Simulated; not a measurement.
## KIn5S8 (Cm): relaxation for a chemical potential

A reference phase for chemical potentials: KIn5S8 (Cm).

Method: plane-wave PAW DFT, PBEsol; relaxation of a reference phase for chemical potentials; PAW set soft_1.

## 1. The structure

Symmetry: Cm, No. 8, monoclinic system. Conventional cell: a = 19.152 Å, b = 3.880 Å, c = 9.317 Å, α = 90.00°, β = 103.46°, γ = 90.00°. Nearest to K lie 7 S at 3.30 to 3.87 Å and 2 K at 3.88 Å. In has 6 S at 2.62 to 2.65 Å nearest. In has 6 S at 2.56 to 2.78 Å nearest. In has 6 S at 2.59 to 2.76 Å nearest. Nearest to In lie 4 S at 2.44 to 2.54 Å. Nearest to In lie 4 S at 2.44 to 2.54 Å. Farther neighbours and most contacts between anions are not listed.

## 2. Reference phase

Lattice and positions are set free, within the symmetry that the program keeps.

File pbesol/input.yaml:

```yaml
crystal:
  lattice:
    - [9.5757898, -1.9398229, 0.0]
    - [9.5757898, 1.9398229, 0.0]
    - [-2.1687517, 0.0, 9.0614451]
  atoms:
    - { symbol: K, position: [0.52011786, 0.52011786, 0.48634109] }
    - { symbol: In, position: [0.99960329, 0.99960329, 0.99856074] }
    - { symbol: In, position: [0.71429998, 0.71429998, 0.33652031] }
    - { symbol: In, position: [0.28718264, 0.28718264, 0.66207188] }
    - { symbol: In, position: [0.35615682, 0.35615682, 0.09415611] }
    - { symbol: In, position: [0.64441751, 0.64441751, 0.90753583] }
    - { symbol: S, position: [0.93247211, 0.93247211, 0.21728324] }
    - { symbol: S, position: [0.06814922, 0.06814922, 0.78305062] }
    - { symbol: S, position: [0.58577092, 0.58577092, 0.12365387] }
    - { symbol: S, position: [0.41372897, 0.41372897, 0.8770946] }
    - { symbol: S, position: [0.23890523, 0.23890523, 0.15420895] }
    - { symbol: S, position: [0.76091999, 0.76091999, 0.84445883] }
    - { symbol: S, position: [0.16445547, 0.16445547, 0.47288285] }
    - { symbol: S, position: [0.83481397, 0.83481397, 0.52570108] }
basis:
  ecutwfc: 420
  xc_grid: 2
hamiltonian:
  xc: pbesol
  pseudopotentials: { kind: paw, paw: { folder: soft_1 }, xc_functional: pbe }
kpoints:
  mp_grid: { grid: [7, 7, 3] }
scf:
  occupations: { method: fermi_dirac, width: 0.01 }
  max_iter: 150
output:
  forces: true
  stress: true
relax:
  f_tol: 0.01
  max_steps: 60
  cell: {}
checkpoint:
  write: "../pbesol.run"
  compress: false
  write_wavefunctions: false
  write_every: 100000
```

Started as:

```sh
> dft run input.yaml --threads 4 --pin off --max-ram 7536MiB --backend cpu --events-out ev --progress --plain --runs-dir out
```

Numbers of over 12 decimals in the logs are rounded to 6 here.

What it wrote:

```text
[... repeated set-up lines and file paths are left out, and long positions are rounded to six places ...]
basis.fft_grid_basis auto: the FFT boxes are laid along the combinations [[1, -1, 0], [0, 1, 0], [0, 0, 1]] of the cell's own vectors, 3.880, 9.770 and 9.317 Å long. The dense box has 27×72×64 points. [...]
Engine: dft, aarch64-unknown-linux-gnu
Pseudopotentials: kind: paw
Pseudopotential: K, paw, valence charge 9, recommended cutoff 420 eV (normal), soft_1/K.paw
Pseudopotential: In, paw, valence charge 13, recommended cutoff 420 eV (normal), soft_1/In.paw
Pseudopotential: S, paw, valence charge 6, recommended cutoff 420 eV (normal), soft_1/S.paw
Functional definition: PBEsol
  exchange = pbesol_x
  correlation = pbesol_c
Crystal: 14 atoms, lattice volume = 336.639 Å³
Basis set: ecut = 420 eV, 6599 PW (Γ), FFT grids on a1−a2, a2, a3, exchange–correlation on 54×144×128 points (8 copies of the dense FFT grid, shifted against one another)
Bands: 75, of which v1, the nominal top of the filled ones, is band 61 counted from 1 (60 counted from 0)
Symmetry: 2 space group operations
Space group: Cm (ITA 8), of the structure as read, at distance tolerance 7.0e-5 Å
k-points: 44 of 147 (time reversal used)
Non-local potential: K, projectors of the file, l = 0: 3, l = 1: 2, l = 2: 2
Non-local potential: In, projectors of the file, l = 0: 2, l = 1: 2, l = 2: 2, l = 3: 1
Non-local potential: S, projectors of the file, l = 0: 2, l = 1: 2, l = 2: 1
PAW form: soft (Blöchl's): semilocal exchange-correlation on the pseudo side does not see the compensation charge
PAW frozen core: K, regenerated for the run's functional, and the local potential with it (the file was generated under x = pbe(κ = 0.804, μ = 0.219515), c = pbe(β = 0.066725))
PAW frozen core: In, regenerated for the run's functional, and the local potential with it (the file was generated under x = pbe(κ = 0.804, μ = 0.219515), c = pbe(β = 0.066725))
PAW frozen core: S, regenerated for the run's functional, and the local potential with it (the file was generated under x = pbe(κ = 0.804, μ = 0.219515), c = pbe(β = 0.066725))
PAW one-centre angular grid: K, 110 points (default); XC on 64 Gauss nodes
PAW one-centre angular grid: In, 590 points (default); XC on 64 Gauss nodes
PAW one-centre angular grid: S, 110 points (default); XC on 64 Gauss nodes
Initial density: superposition of atomic densities (chi_scale 0.1, normalization cell, long waves kept (reshape's long-wave potential 0.22 eV rms))
Initial wavefunctions: pseudopotential atomic-orbital guess
Functional: x = pbesol(κ = 0.804, μ = 0.123457), c = pbesol(β = 0.046)
SCF iter   1: F=—  HF=-36233.852314 eV  |F-HF|=—  |Δ(HF+E_count)|=         —  Δρ=3.07e-2  dr2=5.10e0  ethr=3.10e-3  ⟨swp⟩=7.8  Hψ=14351  notcnv=0  defer=90
preconditioner: auto → Resta (q_TF=auto, 2.304 Å⁻¹)  ε∞=3.8  [insulator: Δε(μ)=1.115 eV  Ē_g=13.149 eV  σ=0.010 eV  W_gap=1.00  n_scr=74 (ndim 8)  ℏωp=22.2 eV  f_vac=0.012  D(μ)=0.00/eV (n_scr^D=0)  ε∞_Penn≈3.8]
SCF iter   2: F=—  HF=-36232.670181 eV  |F-HF|=—  |Δ(HF+E_count)|=    1.18e0  Δρ=1.64e-2  dr2=1.02e0  ethr=3.10e-3  ⟨swp⟩=3.0  Hψ=7343  notcnv=0  defer=373
SCF iter   3: F=—  HF=-36232.368976 eV  |F-HF|=—  |Δ(HF+E_count)|=   3.01e-1  Δρ=4.09e-3  dr2=1.08e-1  ethr=8.36e-4  ⟨swp⟩=2.6  Hψ=5974  notcnv=0  defer=374
SCF iter   4: F=—  HF=-36232.351026 eV  |F-HF|=—  |Δ(HF+E_count)|=   1.80e-2  Δρ=1.29e-3  dr2=9.95e-3  ethr=8.82e-5  ⟨swp⟩=3.3  Hψ=4903  notcnv=0  defer=378
SCF iter   5: F=—  HF=-36232.352025 eV  |F-HF|=—  |Δ(HF+E_count)|=   9.99e-4  Δρ=4.02e-4  dr2=1.04e-3  ethr=8.15e-6  ⟨swp⟩=2.7  Hψ=4890  notcnv=0  defer=390
SCF iter   6: F=—  HF=-36232.352394 eV  |F-HF|=—  |Δ(HF+E_count)|=   3.68e-4  Δρ=1.25e-4  dr2=9.36e-5  ethr=8.53e-7  ⟨swp⟩=2.0  Hψ=5338  notcnv=0  defer=390
SCF iter   7: F=—  HF=-36232.352718 eV  |F-HF|=—  |Δ(HF+E_count)|=   3.24e-4  Δρ=4.54e-5  dr2=1.25e-5  ethr=7.67e-8  ⟨swp⟩=2.4  Hψ=5544  notcnv=0  defer=390
SCF iter   8: F=—  HF=-36232.352725 eV  |F-HF|=—  |Δ(HF+E_count)|=   6.54e-6  Δρ=1.58e-5  dr2=1.99e-6  ethr=1.02e-8  ⟨swp⟩=2.4  Hψ=4869  notcnv=0  defer=390
SCF iter   9: F=—  HF=-36232.352726 eV  |F-HF|=—  |Δ(HF+E_count)|=   1.36e-6  Δρ=6.06e-6  dr2=2.29e-7  ethr=1.63e-9  ⟨swp⟩=2.0  Hψ=4398  notcnv=0  defer=390
SCF iter  10: F=-36232.352726 eV  HF=-36232.352726 eV  |F-HF|=5.87e-9  |Δ(HF+E_count)|=   1.13e-7  Δρ=2.15e-6  dr2=3.00e-8  ethr=8.20e-11  ⟨swp⟩=5.0  Hψ=12534  notcnv=0
SCF 1 converged in 10 iterations: F = -36232.352726 eV  dr2 = 3.00e-8
  greatest PAW one-centre occupation: 0.986 electrons in one spin orbital (limit 2), on the K atom at site 0 (counted from 0), in its partial waves of l = 0
relax step   1: F+E_penalty+E_count = -36232.35272611 eV  Δ(F+E_penalty+E_count) = +0.000e0 eV  max|allowed force component| = 1.172e-1 eV/Å  Δτ_max = 0.0000 Å  P = -1.081 GPa  Ω = 336.639 Å³  (10 SCF iters, dr2 threshold 1.00e-7 eV, accepted)
[... the SCF cycles and remarks between the steps are left out from here to the last step ...]
relax step   2: F+E_penalty+E_count = -36232.31673208 eV  Δ(F+E_penalty+E_count) = +3.599e-2 eV  max|allowed force component| = 3.346e-1 eV/Å  Δτ_max = 0.1522 Å  P = +0.977 GPa  Ω = 323.409 Å³  energy of the carried Pulay correction = +1.600e-3 eV  (7 SCF iters, dr2 threshold 1.40e-6 eV, rejected (line search))
relax step   3: F+E_penalty+E_count = -36232.38582308 eV  Δ(F+E_penalty+E_count) = -3.310e-2 eV  max|allowed force component| = 4.158e-2 eV/Å  Δτ_max = 0.0491 Å  P = -0.150 GPa  Ω = 329.610 Å³  energy of the carried Pulay correction = +8.420e-4 eV  (11 SCF iters, accepted)
relax step   4: F+E_penalty+E_count = -36232.38753625 eV  Δ(F+E_penalty+E_count) = -1.713e-3 eV  max|allowed force component| = 3.059e-2 eV/Å  Δτ_max = 0.0093 Å  P = +0.031 GPa  Ω = 328.205 Å³  energy of the carried Pulay correction = +1.012e-3 eV  (5 SCF iters, dr2 threshold 1.08e-7 eV, accepted)
relax step   5: F+E_penalty+E_count = -36232.38824161 eV  Δ(F+E_penalty+E_count) = -7.054e-4 eV  max|allowed force component| = 1.707e-2 eV/Å  Δτ_max = 0.0099 Å  P = +0.067 GPa  Ω = 327.810 Å³  energy of the carried Pulay correction = +1.061e-3 eV  (5 SCF iters, dr2 threshold 5.85e-8 eV, accepted)
relax step   6: F+E_penalty+E_count = -36232.38906527 eV  Δ(F+E_penalty+E_count) = -8.237e-4 eV  max|allowed force component| = 1.156e-2 eV/Å  Δτ_max = 0.0188 Å  P = -0.018 GPa  Ω = 327.799 Å³  energy of the carried Pulay correction = +1.062e-3 eV  (7 SCF iters, dr2 threshold 2.90e-8 eV, accepted)
relax step   7: F+E_penalty+E_count = -36232.38920156 eV  Δ(F+E_penalty+E_count) = -1.363e-4 eV  max|allowed force component| = 8.937e-3 eV/Å  Δτ_max = 0.0081 Å  P = -0.008 GPa  Ω = 327.754 Å³  energy of the carried Pulay correction = +1.067e-3 eV  (7 SCF iters, dr2 threshold 8.35e-9 eV, accepted)
Initial wavefunctions: pseudopotential atomic-orbital guess (no wavefunctions were taken with the density)
iter 1 solved again at ethr=8.16e-7 eV; its pass at ethr=3.10e-3 eV (dr2=9.96e-4 eV) is discarded
SCF iter   1: F=—  HF=-36232.388032 eV  |F-HF|=—  |Δ(HF+E_count)|=         —  Δρ=2.75e-5  dr2=4.74e-7  ethr=8.16e-7  ⟨swp⟩=5.7  Hψ=25542  notcnv=0
eigensolver tolerance schedule: the retry pair's looser diagonalisation over-reported the residual by 2101.07 of it (diagonalisation noise at 1.24 of the residual, at the tolerance the schedule requests for it); [...]
SCF iter   2: F=—  HF=-36232.388160 eV  |F-HF|=—  |Δ(HF+E_count)|=   1.28e-4  Δρ=1.39e-5  dr2=1.26e-7  ethr=3.88e-10  ⟨swp⟩=3.6  Hψ=7384  notcnv=0
SCF iter   3: F=—  HF=-36232.388160 eV  |F-HF|=—  |Δ(HF+E_count)|=   1.43e-7  Δρ=3.98e-6  dr2=1.50e-8  ethr=1.03e-10  ⟨swp⟩=3.0  Hψ=5947  notcnv=0
SCF iter   4: F=—  HF=-36232.388160 eV  |F-HF|=—  |Δ(HF+E_count)|=   1.09e-8  Δρ=6.11e-7  dr2=6.92e-10  ethr=1.23e-11  ⟨swp⟩=2.3  Hψ=5099  notcnv=0
SCF iter   5: F=-36232.388160 eV  HF=-36232.388160 eV  |F-HF|=3.64e-11  |Δ(HF+E_count)|=  3.64e-11  Δρ=1.31e-7  dr2=9.42e-11  ethr=1.00e-12  ⟨swp⟩=5.1  Hψ=12500  notcnv=0
SCF 8 converged in 5 iterations: F = -36232.388160 eV  dr2 = 9.42e-11
relax step   8: F+E_penalty+E_count = -36232.38816028 eV  Δ(F+E_penalty+E_count) = +1.041e-3 eV  max|allowed force component| = 8.953e-3 eV/Å  Δτ_max = 0.0000 Å  P = -0.009 GPa  Ω = 327.754 Å³  stress off target by 1.60e-2 GPa  SCF on the basis re-selected at this cell (its energy is not comparable with the rows above)  (5 SCF iters)
basis re-selected at this cell: Δ(F+E_penalty+E_count) = +1.041e-3 eV, ΔP = -0.001 GPa vs the last step (what re-selecting the basis moved, of the pressure what is left beyond the Pulay correction that the steps carried, after the strain that the cell walked [...]
SCF converged after 5 iterations
Free energy (F): -36232.388160 eV
Harris-Foulkes:  -36232.388160 eV  (|F-HF|=3.64e-11)
Internal energy: -36232.388160 eV  (E = F + TS)
E sigma→0 (E₀):  -36232.388160 eV
Fermi energy:    6.929430 eV
--- Per-component energies (eV) ---
  E_band       = -354.557037
  E_kinetic    = 2194.999329
  E_local      = -8632.951967  (includes V_loc(G=0)·N_el)
  E_nonlocal   = 1939.119478
  E_hartree    = 3460.395562
  E_xc         = -1541.844695
  E_vxc        = -1268.214045  (∫ρ·V_xc dr)
  E_paw        = -26201.045591  (= ΣΔE_a)
  E_vpaw       = -1508.302054  (= ΣTr[D̂ρ^β])
  E_aug_tail   = 0.000676  (compensation charges beyond the density's cutoff)
  E_ewald      = -7452.843951
  E_core_change = 1.782998  (= ΣΔE_core)
  E_smearing   = -0.000000  (= −TS)
  E_closure    = 0.000000  (closes the sum)
  Σ components = -36232.388160   (vs F -36232.388160, Δ=0.00e0)
--- Forces (eV/Å), atoms counted from 1 ---
  atom   1  K      0.00004407     0.00000000    -0.00043643
  atom   2  In    -0.00134326     0.00000000     0.00002044
  atom   3  In    -0.00030538     0.00000000     0.00895329
  atom   4  In     0.00119028     0.00000000    -0.00602411
  atom   5  In    -0.00193688     0.00000000     0.00039050
  atom   6  In     0.00332569     0.00000000    -0.00140803
  atom   7  S     -0.00102626     0.00000000    -0.00315257
  atom   8  S      0.00038998     0.00000000     0.00220677
  atom   9  S     -0.00088652     0.00000000    -0.00193747
  atom  10  S      0.00156345     0.00000000     0.00233914
  atom  11  S      0.00187417     0.00000000     0.00041364
  atom  12  S     -0.00315249     0.00000000    -0.00011988
  atom  13  S      0.00344036     0.00000000    -0.00073811
  atom  14  S     -0.00317515     0.00000000    -0.00050804
  max |Σ_I F_I| component: 2.06e-6 eV/Å
--- Stress (GPa, compression-positive) ---
       -0.014961       0.000000      -0.003659
        0.000000      -0.009089       0.000000
       -0.003659       0.000000      -0.003273
  P = ⅓ Tr σ = -0.0091 GPa (-0.091 kbar)
--- Relaxed structure (7 steps of the walk, 6 accepted, 1 SCFs on fresh bases) ---
  F+E_penalty+E_count = -36232.38816028 eV   max|allowed force component| = 8.953e-3 eV/Å   (the final SCF, on the basis selected at the relaxed cell)
  cell:  # Å, volume = 327.7540 Å³
    - [9.521616, -1.923734, 0.026687]
    - [9.521616, 1.923734, 0.026687]
    - [-2.131229, -2.6807266796624284e-17, 8.940716]
  atoms:
    - { symbol: K, position: [0.519167, 0.519167, 0.487033] }
    - { symbol: In, position: [0.999778, 0.999778, 0.998795] }
    - { symbol: In, position: [0.712934, 0.712934, 0.336683] }
    - { symbol: In, position: [0.288051, 0.288051, 0.661488] }
    - { symbol: In, position: [0.354544, 0.354544, 0.089844] }
    - { symbol: In, position: [0.646450, 0.646450, 0.911578] }
    - { symbol: S, position: [0.931116, 0.931116, 0.217774] }
    - { symbol: S, position: [0.069858, 0.069858, 0.782886] }
    - { symbol: S, position: [0.585006, 0.585006, 0.127586] }
    - { symbol: S, position: [0.414840, 0.414840, 0.872933] }
    - { symbol: S, position: [0.235857, 0.235857, 0.149432] }
    - { symbol: S, position: [0.764458, 0.764458, 0.849274] }
    - { symbol: S, position: [0.163956, 0.163956, 0.477073] }
    - { symbol: S, position: [0.834977, 0.834977, 0.521141] }
```

Wall time 3 min (4 threads of Arm Neoverse V2, shared host); peak memory 1.3 GiB; 12 min of CPU time.

Step by step:

| step | energy less that of the first step (eV) | largest force component (eV/Å) | pressure (GPa) | volume (Å³) |
| --- | --- | --- | --- | --- |
| 1 | 0.0000 | 0.1172 | -1.08 | 336.64 |
| 2 | 0.0360 | 0.3346 | 0.98 | 323.41 |
| 3 | -0.0331 | 0.0416 | -0.15 | 329.61 |
| 4 | -0.0348 | 0.0306 | 0.03 | 328.21 |
| 5 | -0.0355 | 0.0171 | 0.07 | 327.81 |
| 6 | -0.0363 | 0.0116 | -0.02 | 327.80 |
| 7 | -0.0365 | 0.0089 | -0.01 | 327.75 |
| 8* | -0.0354 | 0.0090 | -0.01 | 327.75 |

Relaxation steps marked * repeat the geometry before them on a plane-wave basis chosen anew for their cell, so energy and pressure can jump there. Relaxation step 2 was tried and not accepted.

Forces are held to the 2 operations that the run works with; a distortion that breaks them can't arise in this run.

| cell as run | before | after | change |
| --- | --- | --- | --- |
| a (Å) | 9.770 | 9.714 | -0.6 % |
| b (Å) | 9.770 | 9.714 | -0.6 % |
| c (Å) | 9.317 | 9.191 | -1.4 % |
| α (°) | 103.19 | 102.98 | -0.2 % |
| β (°) | 103.19 | 102.98 | -0.2 % |
| γ (°) | 22.90 | 22.84 | -0.3 % |
| volume (Å³/atom) | 24.05 | 23.41 | -2.6 % |

The atoms that moved most (Å, as changes of fractional coordinates times the final cell):

| atom | dx | dy | dz | length |
| --- | --- | --- | --- | --- |
| S12 | 0.057 | 0.000 | 0.043 | 0.072 |
| S11 | -0.048 | 0.000 | -0.043 | 0.064 |
| S10 | 0.030 | 0.000 | -0.037 | 0.048 |
| In6 | 0.030 | 0.000 | 0.036 | 0.047 |
| In5 | -0.022 | 0.000 | -0.039 | 0.044 |
| S14 | 0.013 | 0.000 | -0.041 | 0.043 |
| S9 | -0.023 | 0.000 | 0.035 | 0.042 |
| S13 | -0.018 | 0.000 | 0.037 | 0.042 |

Final coordinates:

```xyz
14
Lattice="9.5216 -1.9237 0.0267 9.5216 1.9237 0.0267 -2.1312 0.0000 8.9407" Properties=species:S:1:pos:R:3 pbc="T T T"
K     8.8486    0.0000    4.3821
In   16.9103    0.0000    8.9833
In   12.8590    0.0000    3.0482
In    4.0756    0.0000    5.9295
In    6.5602    0.0000    0.8222
In   10.3677    0.0000    8.1847
S    17.2673    0.0000    1.9968
S    -0.3382    0.0000    7.0033
S    10.8685    0.0000    1.1719
S     6.0395    0.0000    7.8268
S     4.1730    0.0000    1.3486
S    12.7478    0.0000    7.6339
S     2.1055    0.0000    4.2741
S    14.7900    0.0000    4.7039
```

Numbers from this step:

```
energy per atom on the program's zero : -2588.0277 eV
```

The relaxation ends with a largest force component of 0.0090 eV/Å and a pressure of -0.01 GPa.

## 3. Results

```json
{
 "formation energy from K (bcc), In (body-centred tetragonal) and S (Pnnm)": "-0.712 eV/atom",
 "volume per atom, start and end": "24.05 and 23.41 Å³",
 "cell vectors at the end, lengths": "9.714, 9.714, 9.191 Å"
}
```

In words: The cell shrank by 2.6 % in volume. First to last step the energy falls by 0.035 eV, across changes of basis; the largest move, 0.07 Å, is that of S12. The energy per atom is on the program's own zero and has a meaning only in differences between runs alike.

[Logs are printed without paths, hosts, clocks, repeated set-up lines and the standing remarks that a program may print on its own settings, such as how far it seeks lower states.]

[Elemental Th, Pa, Ac and Ra were run at their measured lattice, without relaxation.]

[Hosts, paths, dates, database ids (printed as entryN), source tags and the programs' standing remarks are cut or masked in the printed files.]
